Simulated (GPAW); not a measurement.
**A GW run on SrCl2 (Fm-3m) in GPAW, with inputs changed**

Aim: change inputs of a GW run on SrCl2 (Fm-3m) and see what moves.

Method: LDA and many-body steps on it, plane waves, in GPAW 26.7.0.

**1. The starting structure**

It takes space group Fm-3m (No. 225, cubic). The conventional cell has a = 6.977 Å, b = 6.977 Å, c = 6.977 Å, α = 90.00°, β = 90.00°, γ = 90.00°. Nearest to Sr lie 8 Cl at 3.02 Å. Nearest to Cl lie 4 Sr at 3.02 Å. Farther neighbours and most contacts between anions are not listed.

Structure file:

```cif
data_structure
_symmetry_space_group_name_H-M 'P 1'
_symmetry_Int_Tables_number 1
_cell_length_a 4.9333
_cell_length_b 4.9333
_cell_length_c 4.9333
_cell_angle_alpha 60.000
_cell_angle_beta 60.000
_cell_angle_gamma 60.000
_cell_volume 84.90
loop_
_atom_site_label
_atom_site_type_symbol
_atom_site_fract_x
_atom_site_fract_y
_atom_site_fract_z
_atom_site_occupancy
Sr1 Sr 0.00000 0.00000 0.00000 1
Cl2 Cl 0.25000 0.25000 0.25000 1
Cl3 Cl 0.75000 0.75000 0.75000 1
```

The cell and positions come from the Crystallography Open Database and are kept as given unless a step says otherwise.

**2. Base**

This step: GPAW 26.7.0; G0W0 on LDA, plane waves, PAW.

Now the one-shot GW correction: screening in the RPA, then the self-energy of the levels asked for.

run.py

```python
import json
import numpy as np
from gpaw.mpi import world
from gpaw.response.g0w0 import G0W0

gw = G0W0('full.gpw',
    filename='gw',
    kpts=[0, 5],
    bands=(10, 14),
    ecut=39,
    nbands=46,
    integrate_gamma='WS',
    ppa=True)
gw.calculate()
res = {mode: {k: v for k, v in r.items() if k != 'sigma_eskwn'}
       for mode, r in gw.all_results.items()}

if world.rank == 0:
    with open('result.json', 'w') as f:
        json.dump(res, f, default=lambda x: x.tolist())
```

Run with:

```bash
$ mpirun -n 4 gpaw python run.py
```

Numbers of over 12 decimals in the logs are rounded to 6 here.

What it wrote:

```text
Using integrator: PointIntegrator
FrequencyGridDescriptor(from 0.000+0.000j to 0.000+27.211j eV, 2 points)
Nonperiodic BCs:  [False False False]
Using integrator: PointIntegrator
FrequencyGridDescriptor(from 0.000+0.000j to 0.000+27.211j eV, 2 points)
Nonperiodic BCs:  [False False False]
  ___  _ _ _
 |   || | | |
 | | || | | |
 |__ ||_____|
 |___|

BZ k-points: Symmetries present (total): 48

  [... matrices ...]
64 k-points: 4 x 4 x 4 Monkhorst-Pack grid + [1/8,1/8,1/8]
8 k-points in the irreducible part of the Brillouin zone
       k-points in crystal coordinates                weights
   0:     0.00000000    0.00000000    0.00000000          1/64
   1:     0.25000000    0.25000000    0.00000000          6/64
   2:     0.25000000    0.25000000    0.25000000          8/64
   3:     0.50000000    0.25000000   -0.25000000          6/64
   4:     0.50000000    0.25000000    0.25000000         12/64
   5:     0.50000000    0.50000000    0.00000000          3/64
   6:     0.50000000    0.50000000    0.25000000         24/64
   7:     0.50000000    0.50000000    0.50000000          4/64

Distributing spins, k-points and bands (1 x 2 x 4) over 4 processes
Number of blocks: 1

Quasi particle states:
k-points (IBZ indices): [0, 5]
Band range: (10, 14)
  [... matrices ...]
Computational parameters:
Plane wave cut-off: 39 eV
Number of bands: 46
Coulomb cutoff: None
Broadening: 0.1 eV

fxc modes: GW
Kernel: RPA
Using Godby-Needs plasmon-pole approximation:
  Fitting energy: i*E0, E0 = 1.000 Hartree
Summing all q:

Calculating screened Coulomb potential
No Coulomb truncation
FrequencyGridDescriptor(from 0.000+0.000j to 0.000+27.211j eV, 2 points)
Removing empty qpoint cache files...

Calculating chi0 body with:
    Ground state adapter containing:
    Number of spins: 1
    Number of kpoints: 64
    Number of irreducible kpoints: 8
    Number of completely occupied states: 12
    Number of partially occupied states: 12
    Occupied states memory: 2.861023 M / cpu

    Linear response parametrization:
    q_c: [0.0, 0.0, 0.0]
    Number of frequency points: 2
    Planewave cutoff: 39.0
    Number of bands: 46
    Number of planewaves: 59
    Broadening (eta): 1e-06
    comm.size: 4
    kncomm.size: 4
    blockcomm.size: 1

    Memory estimate of potentially large arrays:
        chi0_wGG: 0.106232 M / cpu
Integrating chi0 body.

Symmetries of q_c:
    Direct symmetries (Uq -> q): 48
    Indirect symmetries (TUq -> q): 0
In total 48 allowed symmetries.

  [... matrices ...]
8 groups of equivalent kpoints. 87.5% reduction.

Integral kind: response function
Integrating chi0 head and wings.

Symmetries of q_c:
    Direct symmetries (Uq -> q): 48
    Indirect symmetries (TUq -> q): 0
In total 48 allowed symmetries.

  [... matrices ...]
8 groups of equivalent kpoints. 87.5% reduction.

Integral kind: response function wings

Calculating chi0 body with:
    Ground state adapter containing:
    Number of spins: 1
    Number of kpoints: 64
    Number of irreducible kpoints: 8
    Number of completely occupied states: 12
    Number of partially occupied states: 12
    Occupied states memory: 2.861023 M / cpu

    Linear response parametrization:
[... the further q-points ...]

Results:
f:      Occupation numbers
eps:     KS-eigenvalues [eV]
vxc:     KS vxc [eV]
exx:     Exact exchange [eV]
sigma:   Self-energies [eV]
dsigma:  Self-energy derivatives
Z:       Renormalization factors
qp:      QP-energies [eV]

k-point 0 (0): (0.000, 0.000, 0.000)                GW
band       f     eps     vxc     exx   sigma  dsigma       Z      qp
                                                                   GW
  10   1.000   1.091 -16.951 -21.000   2.929  -0.217   0.822   0.171
  11   1.000   1.091 -16.951 -21.000   2.929  -0.217   0.822   0.171
  12   0.000   6.321  -9.853  -5.339  -2.948  -0.153   0.868   7.680
  13   0.000   7.284 -11.111  -5.647  -2.943  -0.160   0.862   9.457

k-point 1 (5): (0.500, 0.500, 0.000)                GW
band       f     eps     vxc     exx   sigma  dsigma       Z      qp
                                                                   GW
  10   1.000   1.031 -16.820 -20.818   2.911  -0.218   0.821   0.137
  11   1.000   1.437 -17.371 -21.317   2.918  -0.217   0.822   0.593
  12   0.000   6.604  -9.757  -4.887  -2.834  -0.155   0.866   8.367
  13   0.000   8.274 -12.906  -7.106  -2.982  -0.162   0.860  10.699
```

The job ended after 13 s (4 MPI ranks of Arm Neoverse V1, shared host; peak memory 1 GiB).

This step gave:

| Property | Result |
| --- | --- |
| G0W0 gap on the points computed | 7.087 eV |
| least direct G0W0 gap on the computed points | 7.508 eV |
| Z at the valence top | 0.8220 |
| Z at the conduction bottom | 0.8676 |
| starting gap on the mesh | 4.883 eV |
| k of the valence top | 0.5, 0.5, 0 |
| k of the conduction bottom | 0, 0, 0 |

The gap on the mesh goes from 4.88 eV to 7.09 eV, a correction of +2.20 eV.

**3. Fit frequency of the plasmon pole**

run.py: that of step 2 with these lines changed.

```diff
@@ -9,6 +9,7 @@
     bands=(10, 14),
-    ecut=39,
-    nbands=46,
+    ecut=52,
+    nbands=72,
     integrate_gamma='WS',
-    ppa=True)
+    ppa=True,
+    E0=10.0)
 gw.calculate()
```

Run with:

```bash
$ mpirun -n 4 gpaw python run.py
```

What it wrote:

```text
Using integrator: PointIntegrator
FrequencyGridDescriptor(from 0.000+0.000j to 0.000+10.000j eV, 2 points)
Nonperiodic BCs:  [False False False]
Using integrator: PointIntegrator
FrequencyGridDescriptor(from 0.000+0.000j to 0.000+10.000j eV, 2 points)
Nonperiodic BCs:  [False False False]
  ___  _ _ _
 |   || | | |
 | | || | | |
 |__ ||_____|
 |___|

BZ k-points: Symmetries present (total): 48

  [... matrices ...]
64 k-points: 4 x 4 x 4 Monkhorst-Pack grid + [1/8,1/8,1/8]
8 k-points in the irreducible part of the Brillouin zone
       k-points in crystal coordinates                weights
   0:     0.00000000    0.00000000    0.00000000          1/64
   1:     0.25000000    0.25000000    0.00000000          6/64
   2:     0.25000000    0.25000000    0.25000000          8/64
[...]
6:     0.50000000    0.50000000    0.25000000         24/64
   7:     0.50000000    0.50000000    0.50000000          4/64

Distributing spins, k-points and bands (1 x 2 x 4) over 4 processes
Number of blocks: 1

Quasi particle states:
k-points (IBZ indices): [0, 5]
Band range: (10, 14)
  [... matrices ...]
Computational parameters:
Plane wave cut-off: 52 eV
Number of bands: 72
Coulomb cutoff: None
Broadening: 0.1 eV

fxc modes: GW
Kernel: RPA
Using Godby-Needs plasmon-pole approximation:
  Fitting energy: i*E0, E0 = 0.367 Hartree
Summing all q:

Calculating screened Coulomb potential
No Coulomb truncation
FrequencyGridDescriptor(from 0.000+0.000j to 0.000+10.000j eV, 2 points)
Removing empty qpoint cache files...

Calculating chi0 body with:
    Ground state adapter containing:
    Number of spins: 1
    Number of kpoints: 64
    Number of irreducible kpoints: 8
    Number of completely occupied states: 12
    Number of partially occupied states: 12
[...]
Number of frequency points: 2
    Planewave cutoff: 52.0
    Number of bands: 72
    Number of planewaves: 65
    Broadening (eta): 1e-06
    comm.size: 4
    kncomm.size: 4
    blockcomm.size: 1

    Memory estimate of potentially large arrays:
        chi0_wGG: 0.128937 M / cpu
Integrating chi0 body.

Symmetries of q_c:
    Direct symmetries (Uq -> q): 48
    Indirect symmetries (TUq -> q): 0
In total 48 allowed symmetries.

  [... matrices ...]
8 groups of equivalent kpoints. 87.5% reduction.

Integral kind: response function
Integrating chi0 head and wings.

Symmetries of q_c:
    Direct symmetries (Uq -> q): 48
    Indirect symmetries (TUq -> q): 0
In total 48 allowed symmetries.

  [... matrices ...]
8 groups of equivalent kpoints. 87.5% reduction.

Integral kind: response function wings

Calculating chi0 body with:
    Ground state adapter containing:
    Number of spins: 1
    Number of kpoints: 64
    Number of irreducible kpoints: 8
    Number of completely occupied states: 12
    Number of partially occupied states: 12
    Occupied states memory: 2.861023 M / cpu

    Linear response parametrization:
[... the further q-points ...]

Results:
f:      Occupation numbers
eps:     KS-eigenvalues [eV]
vxc:     KS vxc [eV]
exx:     Exact exchange [eV]
sigma:   Self-energies [eV]
dsigma:  Self-energy derivatives
Z:       Renormalization factors
qp:      QP-energies [eV]

k-point 0 (0): (0.000, 0.000, 0.000)                GW
band       f     eps     vxc     exx   sigma  dsigma       Z      qp
                                                                   GW
  10   1.000   1.091 -16.951 -21.000   2.759  -0.251   0.800   0.060
  11   1.000   1.091 -16.951 -21.000   2.759  -0.251   0.800   0.060
  12   0.000   6.321  -9.853  -5.339  -3.058  -0.177   0.850   7.558
[...]
k-point 1 (5): (0.500, 0.500, 0.000)                GW
band       f     eps     vxc     exx   sigma  dsigma       Z      qp
                                                                   GW
[...]
12   0.000   6.604  -9.757  -4.887  -2.996  -0.180   0.848   8.193
  13   0.000   8.274 -12.906  -7.106  -3.233  -0.190   0.840  10.431
```

The job ended after 20 s (4 MPI ranks; peak memory 1.2 GiB; 81 s of CPU time).

This step gave:

```
G0W0 gap on the points computed              : 7.092 eV
least direct G0W0 gap on the computed points : 7.498 eV
Z at the valence top                         : 0.8002
Z at the conduction bottom                   : 0.8496
starting gap on the mesh                     : 4.883 eV
k of the valence top                         : 0.5, 0.5, 0
k of the conduction bottom                   : 0, 0, 0
```

Against G0W0 in GPAW (4×4×4 mesh, 46 bands, screening to 39 eV, Godby-Needs plasmon pole), the gap moves by +0.006 eV.

**4. Unknown treatment of q = 0**

run.py: that of step 3 with these lines changed.

```diff
@@ -11,5 +11,4 @@
     nbands=72,
-    integrate_gamma='WS',
-    ppa=True,
-    E0=10.0)
+    integrate_gamma='analytic',
+    ppa=True)
 gw.calculate()
```

Run with:

```bash
$ mpirun -n 4 gpaw python run.py
```

What it wrote:

```text

--- the script ended with ---
KeyError: 'analytic'
```

Wall time 12 s (4 MPI ranks); peak memory 0.48 GiB.

The run stopped with an error after 12 s.

The fault put into this input: unknown treatment of q = 0.

**5. The runs together**

Times are wall times on 4 MPI ranks of Arm Neoverse V1, shared host, good to a factor of about two.

```csv
run,mesh,bands,screening cutoff (eV),DFT gap (eV),gap on the mesh (eV),direct (eV),time
base,4×4×4,46,39,4.883,7.087,7.508,13 s
fit frequency of the plasmon pole,4×4×4,72,52,4.883,7.092,7.498,20 s
```

**6. Outcome**

```
base                              : 7.087 eV
fit frequency of the plasmon pole : 7.092 eV
known limits                      : not at the basis limit; no spin-orbit coupling
```

In words: Fit frequency of the plasmon pole: +0.006 eV against base (keys changed: ecut_chi, nbands and E0; the shift is their joint effect). Bands and cutoff are finite, so the gap is not at the basis limit. The miss can reach some tenths of an eV and take either sign; the mesh is an error of its own. These stock PAW sets were not made for GW. In the G0W0 runs levels were corrected at 2 k points alone, so a gap called «on the mesh» is the least over those, and an edge elsewhere would be missed. The many-body steps are scalar-relativistic: spin-orbit coupling is not in them.

[Paths, hosts, dates, memory and timing lines, banners, echoed tables and standing remarks are left out of the program output.]

[Logs are printed without paths, hosts, clocks, repeated set-up lines and the standing remarks that a program may print on its own settings, such as how far it seeks lower states.]

[Runs of the session that timed out or met a known fault of the program may be left out.]

[Hosts, paths, dates, database ids (printed as entryN), source tags and the programs' standing remarks are cut or masked in the printed files.]
